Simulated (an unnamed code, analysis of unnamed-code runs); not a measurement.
# MgO (Fm-3m): Na_Mg, q = −1

Aim: the structure, spin and electronic states of Na_Mg in MgO (Fm-3m) with charge −1. The model is a cell of 54 host atoms with 1 Mg taken out and 1 Na put in.

Method: plane-wave PAW DFT, PBEsol; relaxation and single points of a defect supercell at fixed charge in a uniform background, in the unnamed code.

## Step 1: Set-up

The cell holds 54 atoms: 26 Mg, 27 O and 1 Na. Its edges and angles: a = 8.941 Å, b = 8.941 Å, c = 8.941 Å, α = 60.0°, β = 60.0°, γ = 60.0°. It derives from MgO (space group Fm-3m). Nearest the centre at fractional (0.667, 0.667, 0.333): Na51 at 0.00 Å, O28 at 2.11 Å, O34 at 2.11 Å, O32 at 2.11 Å, O44 at 2.11 Å, O46 at 2.11 Å, O50 at 2.11 Å, Mg45 at 2.98 Å. The cell carries charge −1.

Known beforehand: the electronic dielectric constant, 3.24, and the static one, 10.37, from a response run on this crystal (DFPT, PBEsol) at that run's own cell.

The cell's shortest repeat is 8.9 Å.

## Step 2: Relaxing the atoms, PBEsol

Random displacements of about 0.05 Å break the site symmetry at the start, so that the relaxation can reach a distorted minimum if there is one. Forces are taken at the zone centre alone. The cell holds 1 electron more than the neutral one, with a uniform background that keeps it neutral on the whole.

qm1.relax_smeared/input.yaml reads:

```yaml
crystal:
  lattice:
    - [0.0, 6.32229854, 6.32229854]
    - [6.32229854, 0.0, 6.32229854]
    - [6.32229854, 6.32229854, 0.0]
  atoms:
    - { symbol: Mg, position: [0.0, 0.0, 0.0] }
    - { symbol: O, position: [0.16666667, 0.16666667, 0.16666667] }
    - { symbol: Mg, position: [0.0, 0.0, 0.33333333] }
    - { symbol: O, position: [0.16666667, 0.16666667, 0.5] }
    - { symbol: Mg, position: [0.0, 0.0, 0.66666667] }
    - { symbol: O, position: [0.16666667, 0.16666667, 0.83333333] }
    - { symbol: Mg, position: [0.0, 0.33333333, 0.0] }
    - { symbol: O, position: [0.16666667, 0.5, 0.16666667] }
    - { symbol: Mg, position: [0.0, 0.33333333, 0.33333333] }
    - { symbol: O, position: [0.16666667, 0.5, 0.5] }
    - { symbol: Mg, position: [0.0, 0.33333333, 0.66666667] }
    - { symbol: O, position: [0.16666667, 0.5, 0.83333333] }
    - { symbol: Mg, position: [0.0, 0.66666667, 0.0] }
    - { symbol: O, position: [0.16666667, 0.83333333, 0.16666667] }
    - { symbol: Mg, position: [0.0, 0.66666667, 0.33333333] }
    - { symbol: O, position: [0.16666667, 0.83333333, 0.5] }
    - { symbol: Mg, position: [0.0, 0.66666667, 0.66666667] }
    - { symbol: O, position: [0.16666667, 0.83333333, 0.83333333] }
    - { symbol: Mg, position: [0.33333333, 0.0, 0.0] }
    - { symbol: O, position: [0.5, 0.16666667, 0.16666667] }
    - { symbol: Mg, position: [0.33333333, 0.0, 0.33333333] }
    - { symbol: O, position: [0.5, 0.16666667, 0.5] }
    - { symbol: Mg, position: [0.33333333, 0.0, 0.66666667] }
    - { symbol: O, position: [0.5, 0.16666667, 0.83333333] }
    - { symbol: Mg, position: [0.33333333, 0.33333333, 0.0] }
    - { symbol: O, position: [0.5, 0.5, 0.16666667] }
    - { symbol: Mg, position: [0.33333333, 0.33333333, 0.33333333] }
    - { symbol: O, position: [0.5, 0.5, 0.5] }
    - { symbol: Mg, position: [0.33333333, 0.33333333, 0.66666667] }
    - { symbol: O, position: [0.5, 0.5, 0.83333333] }
    - { symbol: Mg, position: [0.33333333, 0.66666667, 0.0] }
    - { symbol: O, position: [0.5, 0.83333333, 0.16666667] }
    - { symbol: Mg, position: [0.33333333, 0.66666667, 0.33333333] }
    - { symbol: O, position: [0.5, 0.83333333, 0.5] }
    - { symbol: Mg, position: [0.33333333, 0.66666667, 0.66666667] }
    - { symbol: O, position: [0.5, 0.83333333, 0.83333333] }
    - { symbol: Mg, position: [0.66666667, 0.0, 0.0] }
    - { symbol: O, position: [0.83333333, 0.16666667, 0.16666667] }
    - { symbol: Mg, position: [0.66666667, 0.0, 0.33333333] }
    - { symbol: O, position: [0.83333333, 0.16666667, 0.5] }
    - { symbol: Mg, position: [0.66666667, 0.0, 0.66666667] }
    - { symbol: O, position: [0.83333333, 0.16666667, 0.83333333] }
    - { symbol: Mg, position: [0.66666667, 0.33333333, 0.0] }
    - { symbol: O, position: [0.83333333, 0.5, 0.16666667] }
    - { symbol: Mg, position: [0.66666667, 0.33333333, 0.33333333] }
    - { symbol: O, position: [0.83333333, 0.5, 0.5] }
    - { symbol: Mg, position: [0.66666667, 0.33333333, 0.66666667] }
    - { symbol: O, position: [0.83333333, 0.5, 0.83333333] }
    - { symbol: Mg, position: [0.66666667, 0.66666667, 0.0] }
    - { symbol: O, position: [0.83333333, 0.83333333, 0.16666667] }
    - { symbol: Na, position: [0.66666667, 0.66666667, 0.33333333] }
    - { symbol: O, position: [0.83333333, 0.83333333, 0.5] }
    - { symbol: Mg, position: [0.66666667, 0.66666667, 0.66666667] }
    - { symbol: O, position: [0.83333333, 0.83333333, 0.83333333] }
  host:
    repeats: [3, 3, 3]
    atoms:
      - { symbol: Mg, position: [0.0, 0.0, 0.0] }
      - { symbol: O, position: [0.5, 0.5, 0.5] }
total_charge: -1
basis:
  ecutwfc: 420
  xc_grid: 2
hamiltonian:
  xc: pbesol
  pseudopotentials: { kind: paw, paw: { folder: soft_1 }, xc_functional: pbe }
kpoints:
  mp_grid: { grid: [1, 1, 1] }
scf:
  occupations: { method: fermi_dirac, width: 0.01 }
  max_iter: 80
output:
  forces: true
  charged_corrections:
    epsilon: 3.24
    static_epsilon: 10.37
    defect_position: [0.666667, 0.666667, 0.333333]
relax:
  f_tol: 0.01
  max_steps: 80
  random_displacement: { amplitude: 0.05, seed: 9254 }
checkpoint:
  write: "../qm1.relax_smeared.run"
  compress: false
  write_wavefunctions: true
  write_every: 100000
```

Run with:

```console
$ dft run input.yaml --threads 4 --pin off --max-ram 7536MiB --backend cpu --events-out ev --progress --plain --runs-dir out
```

Numbers of over 12 decimals in the logs are rounded to 6 here.

The program printed:

```text
[... repeated set-up lines and file paths are left out, and long positions are rounded to six places ...]
Engine: dft, aarch64-unknown-linux-gnu
Pseudopotentials: kind: paw
Pseudopotential: Mg, paw, valence charge 10, recommended cutoff 420 eV (normal), soft_1/Mg.paw
Pseudopotential: O, paw, valence charge 6, recommended cutoff 420 eV (normal), soft_1/O.paw
Pseudopotential: Na, paw, valence charge 9, recommended cutoff 420 eV (normal), soft_1/Na.paw
Functional definition: PBEsol
  exchange = pbesol_x
  correlation = pbesol_c
Crystal: 54 atoms, lattice volume = 505.423 Å³
Basis set: ecut = 420 eV, 9841 PW (Γ), exchange–correlation on 120×120×120 points (8 copies of the dense FFT grid, shifted against one another)
Bands: 270, of which v1, the nominal top of the filled ones, is band 216 counted from 1 (215 counted from 0)
Symmetry: 1 space group operations
k-points: 1
Non-local potential: Mg, projectors of the file, l = 0: 3, l = 1: 2, l = 2: 1
Non-local potential: O, projectors of the file, l = 0: 2, l = 1: 2, l = 2: 1
Non-local potential: Na, projectors of the file, l = 0: 3, l = 1: 2, l = 2: 1
PAW form: soft (Blöchl's): semilocal exchange-correlation on the pseudo side does not see the compensation charge
PAW frozen core: Mg, regenerated for the run's functional, and the local potential with it (the file was generated under x = pbe(κ = 0.804, μ = 0.219515), c = pbe(β = 0.066725))
PAW frozen core: O, regenerated for the run's functional, and the local potential with it (the file was generated under x = pbe(κ = 0.804, μ = 0.219515), c = pbe(β = 0.066725))
PAW frozen core: Na, regenerated for the run's functional, and the local potential with it (the file was generated under x = pbe(κ = 0.804, μ = 0.219515), c = pbe(β = 0.066725))
PAW one-centre angular grid: Mg, 110 points (default); XC on 64 Gauss nodes
PAW one-centre angular grid: O, 110 points (default); XC on 64 Gauss nodes
PAW one-centre angular grid: Na, 110 points (default); XC on 64 Gauss nodes
Initial density: superposition of atomic densities (chi_scale 0.1, normalization cell, long waves kept (reshape's long-wave potential 0.05 eV rms))
Initial wavefunctions: pseudopotential atomic-orbital guess
Functional: x = pbesol(κ = 0.804, μ = 0.123457), c = pbesol(β = 0.046)
SCF iter   1: F=—  HF=-66396.191064 eV  |F-HF|=—  |Δ(HF+E_count)|=         —  Δρ=6.84e-2  dr2=1.33e1  ethr=3.10e-3  ⟨swp⟩=6.0  Hψ=1127  notcnv=0
preconditioner: auto → Resta (q_TF=auto, 2.658 Å⁻¹)  ε∞=3.4  [insulator: Δε(μ)=4.196 eV  Ē_g=16.021 eV  σ=0.010 eV  W_gap=1.00  n_scr=168 (ndim 8)  ℏωp=24.6 eV  f_vac=0.000  D(μ)=0.00/eV (n_scr^D=0)  ε∞_Penn≈3.4]
SCF iter   2: F=—  HF=-66395.439031 eV  |F-HF|=—  |Δ(HF+E_count)|=   7.52e-1  Δρ=3.38e-2  dr2=4.06e0  ethr=3.08e-3  ⟨swp⟩=2.0  Hψ=510  notcnv=0  defer=45
SCF iter   3: F=—  HF=-66396.036451 eV  |F-HF|=—  |Δ(HF+E_count)|=   5.97e-1  Δρ=6.64e-3  dr2=2.14e-1  ethr=9.41e-4  ⟨swp⟩=4.0  Hψ=425  notcnv=0  defer=45
SCF iter   4: F=—  HF=-66396.054325 eV  |F-HF|=—  |Δ(HF+E_count)|=   1.79e-2  Δρ=1.20e-3  dr2=8.02e-3  ethr=4.96e-5  ⟨swp⟩=2.0  Hψ=431  notcnv=0  defer=45
SCF iter   5: F=—  HF=-66396.054701 eV  |F-HF|=—  |Δ(HF+E_count)|=   3.76e-4  Δρ=3.50e-4  dr2=6.41e-4  ethr=1.86e-6  ⟨swp⟩=2.0  Hψ=424  notcnv=0  defer=45
SCF iter   6: F=—  HF=-66396.053583 eV  |F-HF|=—  |Δ(HF+E_count)|=   1.12e-3  Δρ=1.00e-4  dr2=5.97e-5  ethr=1.48e-7  ⟨swp⟩=2.0  Hψ=415  notcnv=0  defer=45
SCF iter   7: F=—  HF=-66396.053571 eV  |F-HF|=—  |Δ(HF+E_count)|=   1.24e-5  Δρ=2.86e-5  dr2=3.45e-6  ethr=1.38e-8  ⟨swp⟩=2.0  Hψ=441  notcnv=0  defer=45
SCF iter   8: F=-66396.053570 eV  HF=-66396.053570 eV  |F-HF|=1.04e-7  |Δ(HF+E_count)|=   5.59e-7  Δρ=7.55e-6  dr2=1.90e-7  ethr=5.79e-10  ⟨swp⟩=4.0  Hψ=885  notcnv=0
SCF 1 converged in 8 iterations: F = -66396.053570 eV  dr2 = 1.90e-7
  greatest PAW one-centre occupation: 1.000 electrons in one spin orbital (limit 2), on the Mg atom at site 32 (counted from 0), in its partial waves of l = 0
relax step   1: F+E_penalty+E_count = -66396.05357001 eV  Δ(F+E_penalty+E_count) = +0.000e0 eV  max|allowed force component| = 2.153e0 eV/Å  Δτ_max = 0.0000 Å  (8 SCF iters, dr2 threshold 2.50e-6 eV, accepted)
[... the SCF cycles and remarks between the steps are left out from here to the last step ...]
relax step   2: F+E_penalty+E_count = -66397.12634225 eV  Δ(F+E_penalty+E_count) = -1.073e0 eV  max|allowed force component| = 8.915e-1 eV/Å  Δτ_max = 0.0809 Å  (6 SCF iters, dr2 threshold 1.00e-4 eV, accepted)
relax step   3: F+E_penalty+E_count = -66397.47078898 eV  Δ(F+E_penalty+E_count) = -3.444e-1 eV  max|allowed force component| = 2.351e-2 eV/Å  Δτ_max = 0.0558 Å  (5 SCF iters, dr2 threshold 4.97e-5 eV, accepted)
relax step   4: F+E_penalty+E_count = -66397.47079150 eV  Δ(F+E_penalty+E_count) = -2.518e-6 eV  max|allowed force component| = 2.333e-2 eV/Å  Δτ_max = 0.0000 Å  (4 SCF iters, accepted)
SCF iter   1: F=—  HF=-66397.472165 eV  |F-HF|=—  |Δ(HF+E_count)|=         —  Δρ=1.51e-4  dr2=8.16e-5  ethr=2.07e-7  ⟨swp⟩=4.0  Hψ=557  notcnv=0  defer=45
SCF iter   2: F=—  HF=-66397.470990 eV  |F-HF|=—  |Δ(HF+E_count)|=   1.18e-3  Δρ=8.28e-5  dr2=2.56e-5  ethr=1.89e-8  ⟨swp⟩=1.0  Hψ=311  notcnv=0  defer=45
SCF iter   3: F=—  HF=-66397.470984 eV  |F-HF|=—  |Δ(HF+E_count)|=   5.90e-6  Δρ=2.19e-5  dr2=1.74e-6  ethr=5.93e-9  ⟨swp⟩=2.0  Hψ=414  notcnv=0  defer=45
SCF iter   4: F=-66397.470984 eV  HF=-66397.470984 eV  |F-HF|=1.92e-8  |Δ(HF+E_count)|=   3.84e-7  Δρ=5.43e-6  dr2=7.07e-8  ethr=2.31e-11  ⟨swp⟩=3.0  Hψ=1008  notcnv=0
SCF 5 converged in 4 iterations: F = -66397.470984 eV  dr2 = 7.07e-8
relax step   5: F+E_penalty+E_count = -66397.47098392 eV  Δ(F+E_penalty+E_count) = -1.924e-4 eV  max|allowed force component| = 4.257e-4 eV/Å  Δτ_max = 0.0017 Å  (4 SCF iters, accepted)
NSCF: frozen V_eff on 1 k-points
the band table was solved once a step of the walk had ended and its energy, with any forces and stress, was formed, with the checks that follow a solve (1065 applications of the Hamiltonian). They found nothing against the state; [...]
SCF converged after 4 iterations
Free energy (F): -66397.470984 eV
Harris-Foulkes:  -66397.470984 eV  (|F-HF|=1.92e-8)
Internal energy: -66397.470984 eV  (E = F + TS)
E sigma→0 (E₀):  -66397.470984 eV
Fermi energy:    10.273183 eV
--- Per-component energies (eV) ---
  E_band       = -7793.893371
  E_kinetic    = 6620.213379
  E_local      = -45534.807833  (includes V_loc(G=0)·N_el)
  E_nonlocal   = 6775.752509
  E_hartree    = 15082.860133
  E_xc         = -2701.975117
  E_vxc        = -3480.633742  (∫ρ·V_xc dr)
  E_paw        = -12047.538734  (= ΣΔE_a)
  E_vpaw       = -2340.152700  (= ΣTr[D̂ρ^β])
  E_aug_tail   = 0.019805  (compensation charges beyond the density's cutoff)
  E_ewald      = -34594.533012
  E_core_change = 2.537888  (= ΣΔE_core)
  E_smearing   = -0.000000  (= −TS)
  E_closure    = 0.000000  (closes the sum)
  E_deformation_potential = -18.214924  (in the stress; not in F)
  Σ components = -66397.470984   (vs F -66397.470984, Δ=0.00e0)
--- Forces (eV/Å), atoms counted from 1 ---
  atom   1  Mg    -0.00001871    -0.00006304     0.00000352
  atom   2  O      0.00005486     0.00007395     0.00001095
  [... 25 atoms left out ...]
  atom  28  O     -0.00004365     0.00014707     0.00013546
  [... 3 atoms left out ...]
  atom  32  O      0.00006536     0.00018058    -0.00008149
  [... 1 atom left out ...]
  atom  34  O     -0.00008907     0.00006263    -0.00003786
  atom  35  Mg    -0.00020602     0.00004707     0.00043443
  [... 8 atoms left out ...]
  atom  44  O      0.00012362    -0.00006060    -0.00017104
  [... 1 atom left out ...]
  atom  46  O     -0.00010990    -0.00006638     0.00004911
  atom  47  Mg    -0.00005268    -0.00033591     0.00029017
  [... 2 atoms left out ...]
  atom  50  O      0.00012944    -0.00006445    -0.00031205
  atom  51  Na    -0.00002627    -0.00003864     0.00016424
  [... 1 atom left out ...]
  atom  53  Mg    -0.00014501    -0.00024106     0.00017591
  [... 1 atom left out ...]
  max |Σ_I F_I| component: 4.72e-4 eV/Å
--- Charged-cell corrections in eV (Makov–Payne, q = -1.000 e, ε = 10.370) ---
  F (periodic)     = -66397.470984  (uncorrected; the corrections below are reported, never added to it)
  E_corr1          = +0.251747  (monopole, q²α_M/2εL)
  F Makov-Payne    = -66397.219237  (F + E_corr1; no measured alignment; for a localised charge, not one spread in a band: unchecked)
  no potential alignment in this run, which stands beside a crystal: run the host's input off dft write-host-input, and read the two finished runs by dft place-levels (neither reads a slab, a wire or a sheet, whose cell leaves a vacuum)
--- Band table (eV) ---
  k-point 0: bands = ["-64.1994", "-64.1992", "-64.1965", "-64.1964", [... 262 left out ...] "20.1992", "20.1992", "20.2140", "20.2141"]
--- Relaxed structure (5 steps of the walk, 5 accepted, 0 SCFs on fresh bases) ---
  F+E_penalty+E_count = -66397.47098392 eV   max|allowed force component| = 4.257e-4 eV/Å
  atoms:
    - { symbol: Mg, position: [0.000192, -0.000135, 0.000295] }
    - { symbol: O, position: [0.166639, 0.166311, 0.167508] }
    [... 25 atoms left out ...]
    - { symbol: O, position: [0.491589, 0.491263, 0.508897] }
    [... 3 atoms left out ...]
    - { symbol: O, position: [0.491591, 0.841361, 0.158797] }
    [... 1 atom left out ...]
    - { symbol: O, position: [0.491591, 0.841361, 0.508897] }
    - { symbol: Mg, position: [0.335729, 0.666310, 0.664759] }
    [... 8 atoms left out ...]
    - { symbol: O, position: [0.841691, 0.491262, 0.158799] }
    [... 1 atom left out ...]
    - { symbol: O, position: [0.841688, 0.491262, 0.508899] }
    - { symbol: Mg, position: [0.666639, 0.335401, 0.664760] }
    [... 2 atoms left out ...]
    - { symbol: O, position: [0.841691, 0.841361, 0.158798] }
    - { symbol: Na, position: [0.666638, 0.666309, 0.333850] }
    [... 1 atom left out ...]
    - { symbol: Mg, position: [0.666639, 0.666309, 0.664759] }
    [... 1 atom left out ...]
```

It took 16 s on 4 threads of Arm Neoverse V1, shared host; peak memory 0.76 GiB.

The steps of the relaxation:

| step | energy less that of the first step (eV) | largest force component (eV/Å) |
| --- | --- | --- |
| 1 | 0.0000 | 2.1525 |
| 2 | -1.0728 | 0.8915 |
| 3 | -1.4172 | 0.0235 |
| 4 | -1.4172 | 0.0233 |
| 5 | -1.4174 | 0.0004 |

The atoms that moved most (Å, from the sites as typed, ahead of the random displacement, the mean shift of all atoms taken out):

| atom | dx | dy | dz | length |
| --- | --- | --- | --- | --- |
| O50 | 0.000 | 0.000 | 0.106 | 0.106 |
| O32 | 0.000 | -0.106 | 0.000 | 0.106 |
| O28 | 0.000 | 0.000 | -0.106 | 0.106 |
| O44 | -0.106 | 0.000 | 0.000 | 0.106 |
| O46 | 0.000 | 0.106 | 0.000 | 0.106 |
| O34 | 0.106 | 0.000 | 0.000 | 0.106 |
| Mg37 | 0.000 | 0.015 | -0.015 | 0.022 |
| Mg13 | 0.015 | 0.000 | -0.015 | 0.022 |

The largest force component ends at 0.0004 eV/Å, within the tolerance of 0.01 eV/Å. The energy fell by 1.42 eV, counted from the randomly displaced start.

Neighbours of Na51 at the end:

| atom | distance (Å) |
| --- | --- |
| O28 | 2.213 |
| O34 | 2.213 |
| O46 | 2.213 |
| O44 | 2.213 |
| O32 | 2.213 |
| O50 | 2.213 |
| Mg33 | 2.959 |
| Mg45 | 2.959 |
| Mg53 | 2.959 |
| Mg37 | 2.959 |
| Mg13 | 2.959 |
| Mg47 | 2.959 |
| Mg15 | 2.959 |
| Mg35 | 2.959 |
| Mg39 | 2.959 |
| Mg49 | 2.959 |

(Continued in part 2 of 2.)

[Logs are printed without paths, hosts, clocks, repeated set-up lines and the standing remarks that a program may print on its own settings, such as how far it seeks lower states.]

[Hosts, paths, dates, database ids (printed as entryN), source tags and the programs' standing remarks are cut or masked in the printed files.]

[A defect's name tells the site on which it was built; relaxed atoms can leave that site.]

[For some hosts the program warned that the k-mesh of the response run may be too coarse for force constants and the static dielectric constant; such warnings are not shown here.]
